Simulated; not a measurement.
# Cr: which magnetic order is lowest

Wanted: the moments of Cr and the energy of each order that was tried.

Calculated with an electronic-structure code; PBE; plane-wave spin-polarised DFT, collinear, default PAW files, self-consistent single point.

### Step 1. The structure

The structure is cubic, space group Im-3m (No. 229). The conventional cell has a = 2.969 Å, b = 2.969 Å, c = 2.969 Å, α = 90.00°, β = 90.00°, γ = 90.00°. Nearest to Cr lie 8 Cr at 2.57 Å.

### Step 2. Run 1 (ferro ++)

A self-consistent run from these starting moments shows which magnetic state they lead to.

All moments start parallel, the simplest order.

input.yaml

```yaml
crystal:
  lattice:
    - [2.9688993551, 0.0, 0.0]
    - [0.0, 2.9688993551, 0.0]
    - [0.0, 0.0, 2.9688993551]
  atoms:
    - { symbol: Cr, position: [0.0, 0.0, 0.0], spin: 2.5 }
    - { symbol: Cr, position: [0.5, 0.5, 0.5], spin: 2.5 }
magnetization:
  spin_polarized: true
kpoints:
  mp_grid: { grid: [12, 12, 12] }
hamiltonian:
  xc: pbe
scf:
  occupations: { method: fermi_dirac, width: 0.1 }
  lower_state_search: "off"
checkpoint:
  write: ground.run
  compress: false
  write_wavefunctions: false
  write_every: 100000
output:
  write_density: true
  write_potential: true
  elf: true
  volumetric_format: npy
```

Started as:

```
$ dft run input.yaml --threads 2 --pin off --max-ram 5120MiB --backend cpu --events-out ev --progress --plain --runs-dir out
```

Numbers of over 12 decimals in the logs are rounded to 6 here.

What it wrote:

```text
Engine: dft, aarch64-unknown-linux-gnu
Pseudopotentials: kind: paw
Pseudopotential: Cr, paw, valence charge 14, recommended cutoff 420 eV (normal), Cr.paw
Functional definition: PBE
  parameter kappa = 0.804
  parameter beta = 0.066725
  exchange = pbe_x(kappa = kappa, mu = beta*pi^2/3)
  correlation = pbe_c(beta = beta)
Crystal: 2 atoms, lattice volume = 26.169 Å³
Basis set: ecut = 420 eV, 485 PW (Γ)
Bands: 21, of which v1, the nominal top of the filled ones, is band 14 counted from 1 (13 counted from 0)
Symmetry: 96 space group operations
Space group: Im-3m (ITA 229), of the structure as read, at distance tolerance 3.0e-5 Å
Magnetic group: BNS 229.140 (UNI 1642), of the structure as read, at distance tolerance 3.0e-5 Å
k-points: 84 of 1728
Non-local potential: Cr, projectors of the file, l = 0: 3, l = 1: 2, l = 2: 3, l = 3: 1
PAW form: soft (Blöchl's): semilocal exchange-correlation on the pseudo side does not see the compensation charge
PAW one-centre angular grid: Cr, 590 points (default); XC on 64 Gauss nodes
Initial density: superposition of atomic densities (chi_scale 0.1, normalization cell)
Starting moments: Σ|m| = 5 μB on 2 of 2 sites
Initial wavefunctions: pseudopotential atomic-orbital guess
Functional: x = pbe(κ = 0.804, μ = 0.219515), c = pbe(β = 0.066725)
SCF iter   1: F=—  HF=-6756.817953 eV  |F-HF|=—  |Δ(HF+E_count)|=         —  Δρ=2.82e-1 (↑2.82e-1 ↓8.71e-2)  dr2=1.27e1  dr2_m=7.07e0  M=1.411 μB ∫|m|=1.449 μB  β_m=0.30  ethr=3.10e-3  ⟨swp⟩=4.0  Hψ=12154  notcnv=0
preconditioner: auto → none  [metal: Δε(μ)=0.036 eV  Ē_g=6.233 eV  σ=0.100 eV  W_gap=0.09  n_scr=6 (ndim 8)  ℏωp=25.1 eV  f_vac=0.000  D(μ)=2.42/eV (n_scr^D=26)  sad-step TF]
SCF iter   2: F=—  HF=-6755.017366 eV  |F-HF|=—  |Δ(HF+E_count)|=    1.80e0  Δρ=1.77e-1 (↑1.77e-1 ↓8.38e-2)  dr2=3.54e0  dr2_m=3.74e0  M=1.253 μB ∫|m|=1.318 μB  β_m=0.30  ethr=3.10e-3  ⟨swp⟩=2.0  Hψ=7985  notcnv=0  defer=84
SCF iter   3: F=—  HF=-6754.587081 eV  |F-HF|=—  |Δ(HF+E_count)|=   4.30e-1  Δρ=9.75e-2 (↑8.11e-2 ↓9.75e-2)  dr2=1.01e-1  dr2_m=1.85e0  M=1.238 μB ∫|m|=1.272 μB  β_m=0.30  ethr=3.10e-3  ⟨swp⟩=2.4  Hψ=6949  notcnv=0  defer=80
SCF iter   4: F=—  HF=-6754.794534 eV  |F-HF|=—  |Δ(HF+E_count)|=   2.07e-1  Δρ=9.34e-2 (↑9.34e-2 ↓6.79e-2)  dr2=1.75e-1  dr2_m=1.55e0  M=0.834 μB ∫|m|=0.895 μB  β_m=0.30  ethr=3.62e-4  ⟨swp⟩=2.2  Hψ=7980  notcnv=0  defer=16
SCF iter   5: F=—  HF=-6754.914210 eV  |F-HF|=—  |Δ(HF+E_count)|=   1.20e-1  Δρ=6.45e-2 (↑6.17e-2 ↓6.45e-2)  dr2=2.49e-3  dr2_m=9.54e-1  M=0.693 μB ∫|m|=0.752 μB  β_m=0.30  ethr=3.62e-4  ⟨swp⟩=2.3  Hψ=6474  notcnv=0  defer=16
SCF iter   6: F=—  HF=-6755.026777 eV  |F-HF|=—  |Δ(HF+E_count)|=   1.13e-1  Δρ=5.14e-2 (↑5.09e-2 ↓5.14e-2)  dr2=4.59e-4  dr2_m=6.27e-1  M=0.556 μB ∫|m|=0.614 μB  β_m=0.30  ethr=8.89e-6  ⟨swp⟩=2.3  Hψ=6429  notcnv=0  defer=11
SCF iter   7: F=—  HF=-6755.100054 eV  |F-HF|=—  |Δ(HF+E_count)|=   7.33e-2  Δρ=4.18e-2 (↑4.03e-2 ↓4.18e-2)  dr2=5.32e-4  dr2_m=4.04e-1  M=0.455 μB ∫|m|=0.509 μB  β_m=0.30  ethr=1.64e-6  ⟨swp⟩=2.2  Hψ=6051  notcnv=0  defer=11
SCF iter   8: F=—  HF=-6755.145265 eV  |F-HF|=—  |Δ(HF+E_count)|=   4.52e-2  Δρ=3.35e-2 (↑3.35e-2 ↓3.31e-2)  dr2=6.00e-5  dr2_m=2.66e-1  M=0.368 μB ∫|m|=0.417 μB  β_m=0.30  ethr=1.64e-6  ⟨swp⟩=2.4  Hψ=6086  notcnv=0  defer=11
Mixer restart at iter 8: flushing history
spin-set hold released at iteration 8 (site moments contracting): the magnetisation degrees of freedom join the quasi-Newton model from the next iteration; the mixer history was flushed
SCF iter   9: F=—  HF=-6755.175244 eV  |F-HF|=—  |Δ(HF+E_count)|=   3.00e-2  Δρ=2.72e-2 (↑2.72e-2 ↓2.68e-2)  dr2=5.29e-5  dr2_m=1.75e-1  M=0.298 μB ∫|m|=0.343 μB  β_m=0.50  ethr=2.14e-7  ⟨swp⟩=2.6  Hψ=6408  notcnv=0  defer=11
SCF iter  10: F=—  HF=-6755.231014 eV  |F-HF|=—  |Δ(HF+E_count)|=   5.58e-2  Δρ=6.55e-3 (↑6.17e-3 ↓6.55e-3)  dr2=3.24e-5  dr2_m=9.70e-3  M=0.070 μB ∫|m|=0.091 μB  β_m=0.79  ethr=1.89e-7  ⟨swp⟩=3.0  Hψ=7650  notcnv=0  defer=10
SCF iter  11: F=—  HF=-6755.234776 eV  |F-HF|=—  |Δ(HF+E_count)|=   3.76e-3  Δρ=7.21e-4 (↑7.21e-4 ↓3.78e-4)  dr2=1.70e-4  dr2_m=2.62e-5  M=0.002 μB ∫|m|=0.009 μB  β_m=0.75  ethr=1.16e-7  ⟨swp⟩=2.6  Hψ=7153  notcnv=0  defer=10
SCF iter  12: F=—  HF=-6755.234817 eV  |F-HF|=—  |Δ(HF+E_count)|=   4.09e-5  Δρ=5.78e-4 (↑3.89e-4 ↓5.78e-4)  dr2=1.59e-4  dr2_m=1.04e-5  M=0.001 μB ∫|m|=0.006 μB  β_m=0.63  ethr=1.16e-7  ⟨swp⟩=2.2  Hψ=6407  notcnv=0  defer=10
SCF iter  13: F=—  HF=-6755.234805 eV  |F-HF|=—  |Δ(HF+E_count)|=   1.21e-5  Δρ=1.70e-4 (↑8.33e-5 ↓1.70e-4)  dr2=8.00e-6  dr2_m=1.84e-6  M=0.001 μB ∫|m|=0.002 μB  β_m=0.82  ethr=1.16e-7  ⟨swp⟩=2.1  Hψ=5522  notcnv=0  defer=10
SCF iter  14: F=—  HF=-6755.234808 eV  |F-HF|=—  |Δ(HF+E_count)|=   2.66e-6  Δρ=2.55e-5 (↑1.52e-5 ↓2.55e-5)  dr2=1.02e-7  dr2_m=7.53e-8  M=0.000 μB ∫|m|=0.000 μB  β_m=0.91  ethr=2.86e-8  ⟨swp⟩=2.5  Hψ=5789  notcnv=0  defer=10
iter 15 did not close the SCF: its close was put off for a magnetic moment that had not settled (scf_convergence_deferred on its scf_iter line)
SCF iter  15: F=-6755.234808 eV  HF=-6755.234808 eV  |F-HF|=9.48e-10  |Δ(HF+E_count)|=   1.79e-7  Δρ=2.01e-6 (↑2.01e-6 ↓1.89e-6)  dr2=5.42e-10  dr2_m=7.46e-10  M=0.000 μB ∫|m|=0.000 μB  β_m=0.95  ethr=3.57e-10  ⟨swp⟩=3.0  Hψ=9083  notcnv=0
SCF iter  16: F=-6755.234808 eV  HF=-6755.234808 eV  |F-HF|=3.46e-11  |Δ(HF+E_count)|=   1.68e-9  Δρ=2.79e-7 (↑2.62e-7 ↓2.79e-7)  dr2=1.52e-12  dr2_m=1.70e-11  M=0.000 μB ∫|m|=0.000 μB  ethr=1.94e-12  ⟨swp⟩=1.0  Hψ=10400  notcnv=0
WARN: the starting moments were not kept: the SCF closed with an absolute magnetisation of 5.4e-6 μB, where they sum to 5 μB in size (2 sites). That is at most 0.1 of that sum. Measured as dr2_m measures the in/out step, that magnetisation stands 4.6e-12 eV from none, at or under the dr2_threshold of 1.0e-7 eV: it is no larger than a step whose dr2_m would equal this threshold. The system may hold no moment; this SCF [...]
SCF 1 converged in 16 iterations: F = -6755.234808 eV  dr2 = 1.52e-12
  greatest PAW one-centre occupation: 1.000 electrons in one spin orbital (limit 2), on the Cr atom at site 1 (counted from 0), in its partial waves of l = 0
SCF converged after 16 iterations
Magnetization: 0.0000 μB (14.0000 up, 14.0000 down)
Absolute magnetization: 0.0000 μB (∫|ρ↑−ρ↓|, with the PAW one-centre terms)
Spin contamination: 0.0000 ħ² per cell (⟨S²⟩ above its minimum at these occupations)
Per-site moments (μB) at R_I (Å): [(3.5718344053137263e-7, 1.060596), (3.5718344053137263e-7, 1.060596)]
Free energy (F): -6755.234808 eV
Harris-Foulkes:  -6755.234808 eV  (|F-HF|=3.46e-11)
Internal energy: -6755.179497 eV  (E = F + TS)
E sigma→0 (E₀):  -6755.207153 eV
Entropy (-TS):   -0.055311 eV (-27.655 meV/atom)
Fermi energy:    16.773339 eV
--- Per-component energies (eV) ---
  E_band       = -360.238539
  E_kinetic    = 680.164571
  E_local      = -2564.660295  (includes V_loc(G=0)·N_el)
  E_nonlocal   = 155.349535
  E_hartree    = 1099.531011
  E_xc         = -278.027101
  E_vxc        = -354.525017  (∫ρ·V_xc dr)
  E_paw        = -2387.966324  (= ΣΔE_a)
  E_vpaw       = -475.629890  (= ΣTr[D̂ρ^β])
  E_aug_tail   = 0.000612  (compensation charges beyond the density's cutoff)
  E_ewald      = -3459.571505
  E_smearing   = -0.055311  (= −TS)
  E_closure    = -0.000000  (closes the sum)
  Σ components = -6755.234808   (vs F -6755.234808, Δ=0.00e0)
--- Band table (eV; the first three rows and the last of 168) ---
  k-point 0 ↑: bands = [... 10 lower, 13.1638, 16.0166, 16.0166, 16.0166, 17.7766, 17.7766, 18.8506, 18.8506, ... 3 higher]
  k-point 1 ↑: bands = [... 10 lower, 13.2329, 16.0111, 16.0111, 16.0610, 17.6893, 17.8101, 18.6845, 18.6845, ... 3 higher]
  k-point 2 ↑: bands = [... 10 lower, 13.4372, 16.0028, 16.0028, 16.1918, 17.4345, 17.9048, 18.2653, 18.2653, ... 3 higher]
  k-point 83 ↓: bands = [... 10 lower, 14.7403, 14.7403, 14.7403, 14.7403, 18.0967, 18.0967, 18.0967, 18.0967, ... 3 higher]
```

Run time: 3.7 s. Hardware: 2 threads of Arm Neoverse V2, shared host; peak memory 0.33 GiB.

The site moment vanishes on all atoms.

The run ends non-magnetic by the rule used here (no moment over 0.15 μB; the largest is 0.000).

Valence density in the ac plane at fractional y = 0.000, with atoms of Cr within 0.2 Å of it. It is the smooth field of the valence electrons, not physical close to the nuclei.

Ten steps, logarithmic in the rise over the least value, from '_' (0 e/Å³) to '@' (23 e/Å³):
```
@@@@##++::____________::++##@@
%%##**==::____________::==**##
**++==::..____________..::==++
--::::..________________..::::
______________________________
______________________________
______________________________
______________________________
______________________________
______________________________
--::::..________________..::::
**++==::..____________..::==++
%%##**==::____________::==**##
@@@@##++::____________::++##@@
@@@@%%**--____________--**%%@@
```
Columns run along a (3.0 Å), rows up along c (3.0 Å). Atoms in or near the plane, at fractional coordinates: Cr at (0.00, 0.00).

ELF in the ac plane at fractional y = 0.000, with atoms of Cr within 0.2 Å of it. It is the smooth field of the valence electrons, not physical close to the nuclei.

Ten even steps from '0' (0.09) to '9' (0.96):
```
998510133101589
886300244200368
553101344310135
110012444421001
000123444432100
112344444444321
334444433444443
334444433444443
112344444444321
000123444432100
110012444421001
553101344310135
886300244200368
998510133101589
998510133101589
```
Columns run along a (3.0 Å), rows up along c (3.0 Å). Atoms in or near the plane, at fractional coordinates: Cr at (0.00, 0.00).

### Step 3. Order 2, typed as antiferro +−

Opposed moments come next; the k mesh has the same density, so that energies compare.

input.yaml, the sections that differ from step 2:

```yaml
crystal:
  lattice:
    - [2.9688993551, 0.0, 0.0]
    - [0.0, 2.9688993551, 0.0]
    - [0.0, 0.0, 2.9688993551]
  atoms:
    - { symbol: Cr, position: [0.0, 0.0, 0.0], spin: 2.5 }
    - { symbol: Cr, position: [0.5, 0.5, 0.5], spin: -2.5 }
# magnetization, kpoints, hamiltonian, scf, checkpoint: as in step 2
# output: removed
```

What it wrote:

```text
[...]
Crystal: 2 atoms, lattice volume = 26.169 Å³
Basis set: ecut = 420 eV, 485 PW (Γ)
Bands: 21, of which v1, the nominal top of the filled ones, is band 14 counted from 1 (13 counted from 0)
Symmetry: 48 space group operations
[...]
k-points: 84 of 1728
[...]
Starting moments: Σ|m| = 5 μB on 2 of 2 sites
Starting magnetic order: antiferromagnet; a translation exchanges its spin sublattices: spin-degenerate at every k-point
[...]
SCF iter   1: F=—  HF=-6758.050054 eV  |F-HF|=—  |Δ(HF+E_count)|=         —  Δρ=1.54e-1 (↑1.54e-1 ↓1.54e-1)  dr2=1.14e1  dr2_m=2.65e0  M=0.000 μB ∫|m|=3.096 μB  β_m=0.30  ethr=3.10e-3  ⟨swp⟩=4.0  Hψ=6100  notcnv=0
[...]
SCF iter  15: F=-6755.380953 eV  HF=-6755.380953 eV  |F-HF|=5.39e-10  |Δ(HF+E_count)|=   6.90e-8  Δρ=1.41e-6 (↑1.41e-6 ↓1.41e-6)  dr2=1.28e-10  dr2_m=4.37e-10  M=0.000 μB ∫|m|=3.624 μB  ethr=2.09e-11  ⟨swp⟩=1.0  Hψ=5154  notcnv=0
SCF 1 converged in 15 iterations: F = -6755.380953 eV  dr2 = 1.28e-10
[...]
SCF converged after 15 iterations
Magnetization: 0.0000 μB (14.0000 up, 14.0000 down)
Absolute magnetization: 3.6243 μB (∫|ρ↑−ρ↓|, with the PAW one-centre terms)
[...]
Per-site moments (μB) at R_I (Å): [(1.692381, 1.060596), (-1.692381, 1.060596)]
Free energy (F): -6755.380953 eV
[...]
Internal energy: -6755.362070 eV  (E = F + TS)
E sigma→0 (E₀):  -6755.371512 eV
Entropy (-TS):   -0.018882 eV (-9.441 meV/atom)
Fermi energy:    16.825370 eV
[...]
```

It took 2.2 s on 2 threads; peak memory 0.31 GiB.

Site moment by atom:

```tsv
atom	site moment (μB)
Cr1	1.69
Cr2	-1.69
```

The run ends antiferromagnetic, with moments up to 1.69 μB, 73.1 meV an atom below the first run in free energy.

### Step 4. Order 3, typed as antiferro q=(0,1/2,1/2) +−+−

Wavevectors q are in fractions of the reciprocal vectors of the first cell as typed.

This order needs a doubled cell of 4 atoms.

input.yaml, the sections that differ from step 3:

```yaml
crystal:
  lattice:
    - [2.9688993551, 0.0, 0.0]
    - [0.0, 5.9377987102, 0.0]
    - [0.0, 2.9688993551, 2.9688993551]
  atoms:
    - { symbol: Cr, position: [0.0, 0.0, 0.0], spin: 2.5 }
    - { symbol: Cr, position: [0.0, 0.5, 0.0], spin: -2.5 }
    - { symbol: Cr, position: [0.5, 0.0, 0.5], spin: 2.5 }
    - { symbol: Cr, position: [0.5, 0.5, 0.5], spin: -2.5 }
kpoints:
  mp_grid: { grid: [12, 6, 12] }
# magnetization, hamiltonian, scf, checkpoint: as in step 3
```

What it wrote:

```text
[...]
Crystal: 4 atoms, lattice volume = 52.338 Å³
Basis set: ecut = 420 eV, 1021 PW (Γ)
Bands: 40, of which v1, the nominal top of the filled ones, is band 28 counted from 1 (27 counted from 0)
Symmetry: 16 space group operations
[...]
k-points: 175 of 864
[...]
Starting moments: Σ|m| = 10 μB on 4 of 4 sites
[...]
Per-site moments (μB) at R_I (Å): [(2.8367092811850695e-6, 1.060596), (-2.8367092811850695e-6, 1.060596), (2.836709281187189e-6, 1.060596), (-2.8367092811871883e-6, 1.060596)]
Free energy (F): -13510.469614 eV
[...]
Internal energy: -13510.358992 eV  (E = F + TS)
E sigma→0 (E₀):  -13510.414303 eV
Entropy (-TS):   -0.110621 eV (-27.655 meV/atom)
Fermi energy:    16.773338 eV
[...]
[key lines of the parts left out:]
SCF converged after 23 iterations
Magnetization: 0.0000 μB (28.0000 up, 28.0000 down)
```

Run time: 20 s. Hardware: 2 threads; peak memory 0.63 GiB.

The site moment vanishes on all atoms.

The run ends non-magnetic by the rule used here (no moment over 0.15 μB; the largest is 0.000).

### Step 5. Run 4 (antiferro q=(0,0,1/2) +−+−)

The density is converged from the given moments; the state reached depends on that start.

The cell is doubled to 4 atoms to hold this order.

This run holds the same structure in another cell (b 5.938 → 2.969 Å, c 4.199 → 5.938 Å, α 45.0 → 90.0°).

input.yaml, the sections that differ from step 4:

```yaml
crystal:
  lattice:
    - [2.9688993551, 0.0, 0.0]
    - [0.0, 2.9688993551, 0.0]
    - [0.0, 0.0, 5.9377987102]
  atoms:
    - { symbol: Cr, position: [0.0, 0.0, 0.0], spin: 2.5 }
    - { symbol: Cr, position: [0.0, 0.0, 0.5], spin: -2.5 }
    - { symbol: Cr, position: [0.5, 0.5, 0.25], spin: 2.5 }
    - { symbol: Cr, position: [0.5, 0.5, 0.75], spin: -2.5 }
kpoints:
  mp_grid: { grid: [12, 12, 6] }
# magnetization, hamiltonian, scf, checkpoint: as in step 4
```

What it wrote:

```text
[...]
Crystal: 4 atoms, lattice volume = 52.338 Å³
Basis set: ecut = 420 eV, 983 PW (Γ)
Bands: 40, of which v1, the nominal top of the filled ones, is band 28 counted from 1 (27 counted from 0)
Symmetry: 16 space group operations
[...]
k-points: 112 of 864
[...]
Starting moments: Σ|m| = 10 μB on 4 of 4 sites
[...]
Per-site moments (μB) at R_I (Å): [(-5.190923835106421e-6, 1.060596), (5.190923835106422e-6, 1.060596), (-5.19092383510642e-6, 1.060596), (5.190923835106421e-6, 1.060596)]
Free energy (F): -13510.469616 eV
[...]
Internal energy: -13510.358995 eV  (E = F + TS)
E sigma→0 (E₀):  -13510.414305 eV
Entropy (-TS):   -0.110621 eV (-27.655 meV/atom)
Fermi energy:    16.773343 eV
[...]
[key lines of the parts left out:]
SCF converged after 21 iterations
Magnetization: 0.0000 μB (28.0000 up, 28.0000 down)
```

The job ended after 12 s (2 threads; peak memory 0.51 GiB; 23 s of CPU time).

The run ends non-magnetic by the rule used here (no moment over 0.15 μB; the largest is 0.000).

### Step 6. Ranking

Lowest of the starts tried; no proof of the ground state; «order kept» is no where a typed moment turned over or fell under 0.15 μB. Ranking, by row:

```tsv
typed order	final state	order kept	energy over the lowest (meV an atom)	energy (meV a magnetic atom)	largest moment (μB)	net moment (μB a cell)	atoms
antiferro +-	antiferromagnetic	yes	0	0	1.692	0	2
ferro ++	non-magnetic	no	73.07	73.07	0	0	2
antiferro q=(0,0,1/2) +-+-	non-magnetic	no	73.07	73.07	0	0	4
antiferro q=(0,1/2,1/2) +-+-	non-magnetic	no	73.07	73.07	0	0	4
```

### Step 7. Results

| Quantity | Value |
| --- | --- |
| lowest state found | antiferromagnetic (typed antiferro +−) |
| largest site moment in that state | 1.69 μB |
| net moment a cell in that state | 0 μB |
| next state | non-magnetic, 73.1 meV a magnetic atom higher |

**Reading.** Of the runs that finished, the antiferromagnetic state from the start «antiferro +−» lies lowest, with moments up to 1.69 μB, 73 meV a magnetic atom below the next, a non-magnetic state. That difference is the free energy gained by forming the moments at this smearing; at zero width it is larger. 3 of 4 starts lost or turned typed moments, so their energies belong to the state reached, not the one typed.

Caveats: Only free energies at a smearing of 0.1 eV are compared; with states at the Fermi level the differences shift at zero width. Only 2 distinct collinear end states were compared; further patterns, canted and longer-period orders are not in the ranking. The cell is a computed entry of a database, at its computed volume; whether it is the phase that this substance takes at low temperature was not checked, so the results belong to this structure alone. The program's own search for lower states was off in the run that this rests on.

[Logs and program files are shortened in this print: banners, set-up blocks, solver, clock and traceback lines can be left out without a mark of their own.]

[Logs are printed without paths, hosts, clocks, repeated set-up lines and the standing remarks that a program may print on its own settings, such as how far it seeks lower states.]

[Hosts, paths, dates, database ids (printed as entryN), source tags and the programs' standing remarks are cut or masked in the printed files.]

[Where a cell is said to come from a database of computed structures, the database is the Materials Project.]
